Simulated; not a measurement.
# Magnetocrystalline anisotropy of EuZn2P2

Wanted: the anisotropy energy of EuZn2P2 on more than one mesh.

Calculated with an electronic-structure code; PBEsol with U = 6 eV on Eu f; plane-wave spin-polarised DFT, collinear, default PAW files, self-consistent single point.

Most raw output is cut from this account.

### 1. Starting point

The structure is trigonal, space group P-3m1 (No. 164). Conventional cell: a = 4.064 Å, b = 4.064 Å, c = 6.911 Å, α = 90.00°, β = 90.00°, γ = 120.00°. Nearest to Eu lie 6 P at 3.00 Å. Nearest to Zn lie 4 P at 2.44 to 2.51 Å. Nearest to P lie 4 Zn at 2.44 to 2.51 Å and 3 Eu at 3.00 Å. Farther neighbours are not listed.

### 2. Self-consistent state

The anisotropy is taken about the ferromagnetic state from the start «ferro +», the lowest with moments of 2 typed orders that finished; other orders were not tried. Wavevectors q are in fractions of the reciprocal vectors of the smallest cell of the crystal, not of the conventional one.

Input file input.yaml:

```yaml
crystal:
  lattice:
    - [4.0641881185, 0.0, 0.0]
    - [-2.0320940593, 3.5196901564, 0.0]
    - [0.0, 0.0, 6.91072704]
  atoms:
    - { symbol: Eu, position: [0.0, 0.0, 0.0], spin: 7.0 }
    - { symbol: Zn, position: [0.66666667, 0.33333333, 0.36594143] }
    - { symbol: Zn, position: [0.33333333, 0.66666667, 0.63405857] }
    - { symbol: P, position: [0.66666667, 0.33333333, 0.72976618] }
    - { symbol: P, position: [0.33333333, 0.66666667, 0.27023382] }
magnetization:
  spin_polarized: true
kpoints:
  mp_grid: { grid: [12, 12, 8] }
hamiltonian:
  xc: pbesol
  hubbard: { sites: [{ species: Eu, l: f, u_eff: 6.0 }] }
scf:
  occupations: { method: fermi_dirac, width: 0.1 }
checkpoint:
  write: ground.run
  compress: false
  write_wavefunctions: false
  write_every: 100000
```

Started as:

```
> dft run input.yaml --threads 4 --pin off --max-ram 8192MiB --backend cpu --events-out ev --progress --plain --runs-dir out
```

The job ended after 33 s (4 threads of Arm Neoverse V2, shared host; peak memory 1.1 GiB; 2 min of CPU time).

Site moment by atom:

| atom | site moment (μB) |
| --- | --- |
| Eu1 | 6.85 |
| Zn2 | 0.00 |
| Zn3 | 0.00 |
| P4 | -0.03 |
| P5 | -0.03 |

### 3. Anisotropy on a 10×10×6 mesh

Without spin–orbit coupling the computed energy does not depend on the moments' direction. This run adds it in second variation and turns the moments along several directions.

Changes to input.yaml since step 2:

```diff
@@ -6,3 +6,3 @@
   atoms:
-    - { symbol: Eu, position: [0.0, 0.0, 0.0], spin: 7.0 }
+    - { symbol: Eu, position: [0.0, 0.0, 0.0], spin: 6.9 }
     - { symbol: Zn, position: [0.66666667, 0.33333333, 0.36594143] }
@@ -20,6 +20,9 @@
   occupations: { method: fermi_dirac, width: 0.1 }
+  lower_state_search: "off"
+output:
+  eigenstates:
+    nscf_kmesh: { grid: [10, 10, 6] }
+    top_band: c78
+    magnetocrystalline_anisotropy: {}
 checkpoint:
-  write: ground.run
-  compress: false
-  write_wavefunctions: false
-  write_every: 100000
+  read: ground.run
```

Wall time 64 s (4 threads); peak memory 1.3 GiB; 4.1 min of CPU time.

Read from the output:

| Item | Value |
| --- | --- |
| free energy | -16709.7331 eV |
| gap by band count | 0.1386 eV |
| magnetization | 7.000 μB |
| symmetry operations | 12 |
| final state | ferromagnetic |
| electrons in the Hubbard shells | 6.973 electrons |
| kernel scale | 1.009 |
| Goldstone residual | 0.01000 |
| uniaxial constants K1, K2 | -0.06968, -0.003755 meV |
| K1, K2 by tetrahedra | -0.06399, -0.005453 meV |

Force theorem, second variation; meV a cell from the first direction. Anisotropy, by row:

| x | y | z | energy (meV) | energy tetrahedra (meV) | beyond first order (meV) | spread (meV) | spread tetrahedra (meV) | on atom Eu1 (meV) | on atom Zn2 (meV) | on atom Zn3 (meV) | on atom P4 (meV) | on atom P5 (meV) |
| --- | --- | --- | --- | --- | --- | --- | --- | --- | --- | --- | --- | --- |
| 0 | 0 | 1 | 0 | 0 | 0.1033 | 0 | 0 | 0 | 0 | 0 | 0 | 0 |
| 1 | 0 | 0 | -0.07344 | -0.06945 | 0.1026 | 0.05218 | 0.06212 | -0.05284 | -0.005408 | -0.005408 | -0.003049 | -0.003049 |
| 0.866 | 0.5 | 0 | -0.07343 | -0.06944 | 0.1026 | 0.05243 | 0.06217 | -0.05282 | -0.005408 | -0.005408 | -0.00305 | -0.00305 |
| 0.7071 | 0 | 0.7071 | -0.03578 | -0.03336 | 0.1026 | 0.04245 | 0.0481 | -0.02532 | -0.002637 | -0.002637 | -0.001436 | -0.001436 |
| 0.6124 | 0.3535 | 0.7071 | -0.03608 | -0.03382 | 0.1027 | 0.0383 | 0.04391 | -0.02557 | -0.002663 | -0.002663 | -0.001502 | -0.001502 |

Energies count from the first direction. The columns «spread» are the scatter between sub-meshes. A cell here is the cell of the run, with 5 atoms. «Beyond first order» is the run's estimate of what its approximation leaves out. The last columns give the parts found on single atoms, which need not add up to the whole.

The directions spread over 0.0734 meV a cell, the easiest of those tried, (1.00, 0.00, 0.00), lying 90° from the conventional c axis. The largest of the run's measures of uncertainty (scatter between sub-meshes where computed, gap between the sums, terms beyond first order) is 0.103 meV.

### 4. Anisotropy on a 18×18×10 mesh

Differences of this size are sensitive to the sampling, so the pass is repeated on another mesh.

Changes to input.yaml since step 3:

```diff
@@ -23,3 +23,3 @@
   eigenstates:
-    nscf_kmesh: { grid: [10, 10, 6] }
+    nscf_kmesh: { grid: [18, 18, 10] }
     top_band: c78
```

Run time: 2.6 min. Hardware: 4 threads; peak memory 3.6 GiB.

Read from the output:

* free energy: -16709.7331 eV
* gap by band count: 0.1386 eV
* magnetization: 7.000 μB
* symmetry operations: 12
* final state: ferromagnetic
* electrons in the Hubbard shells: 6.973 electrons
* kernel scale: 1.009
* Goldstone residual: 0.01011
* uniaxial constants K1, K2: -0.06947, -0.003902 meV
* K1, K2 by tetrahedra: -0.06635, -0.005352 meV

Force theorem, second variation; meV a cell from the first direction. Anisotropy, by row:

```csv
x,y,z,energy (meV),energy tetrahedra (meV),beyond first order (meV),spread (meV),spread tetrahedra (meV),on atom Eu1 (meV),on atom Zn2 (meV),on atom Zn3 (meV),on atom P4 (meV),on atom P5 (meV)
0,0,1,0,0,0.1033,0,0,0,0,0,0,0
1,0,0,-0.07337,-0.07171,0.1026,0.008811,0.01075,-0.05318,-0.00549,-0.00549,-0.00275,-0.00275
0.866,0.5,0,-0.07336,-0.07169,0.1026,0.008944,0.01077,-0.05316,-0.00549,-0.00549,-0.002751,-0.002751
0.7071,0,0.7071,-0.03571,-0.03451,0.1026,0.006278,0.007806,-0.02542,-0.002678,-0.002678,-0.001292,-0.001292
0.6124,0.3535,0.7071,-0.03599,-0.03497,0.1026,0.003854,0.006063,-0.02566,-0.002704,-0.002704,-0.001355,-0.001355
```

The directions spread over 0.0734 meV a cell, the easiest of those tried, (1.00, 0.00, 0.00), lying 90° from the conventional c axis. The largest of the run's measures of uncertainty (scatter between sub-meshes where computed, gap between the sums, terms beyond first order) is 0.103 meV.

### 5. The meshes together

| mesh | range of energies (meV a cell) | easiest, from c (°) | time |
| --- | --- | --- | --- |
| 10×10×6 | 0.0734 | 90 | 64 s |
| 18×18×10 | 0.0734 | 90 | 2.6 min |

### 6. What came out

| Quantity | Value |
| --- | --- |
| spread of the directions' energies | 0.0734 meV a cell |
| largest measure of uncertainty | 0.103 meV |

In words: The easy direction is not determined: the directions spread over 0.0734 meV a cell, while its error estimate, its scatter between sub-meshes or the gap between its two sums reaches 0.103 meV. Between the last two meshes the direction of the smeared sum stays and the size goes from 0.0734 to 0.0734 meV.

What this leaves open: The dipole–dipole energy is not included. The cell is a computed entry of a database, at its computed volume; whether it is the phase that this substance takes at low temperature was not checked, so the results belong to this structure alone. The 4f shell is half filled, so it carries no orbital moment to first order.

[Logs and program files are shortened in this print: banners, set-up blocks, solver, clock and traceback lines can be left out without a mark of their own.]

[Logs are printed without paths, hosts, clocks, repeated set-up lines and the standing remarks that a program may print on its own settings, such as how far it seeks lower states.]

[Hosts, paths, dates, database ids (printed as entryN), source tags and the programs' standing remarks are cut or masked in the printed files.]

[Where a cell is said to come from a database of computed structures, the database is the Materials Project.]
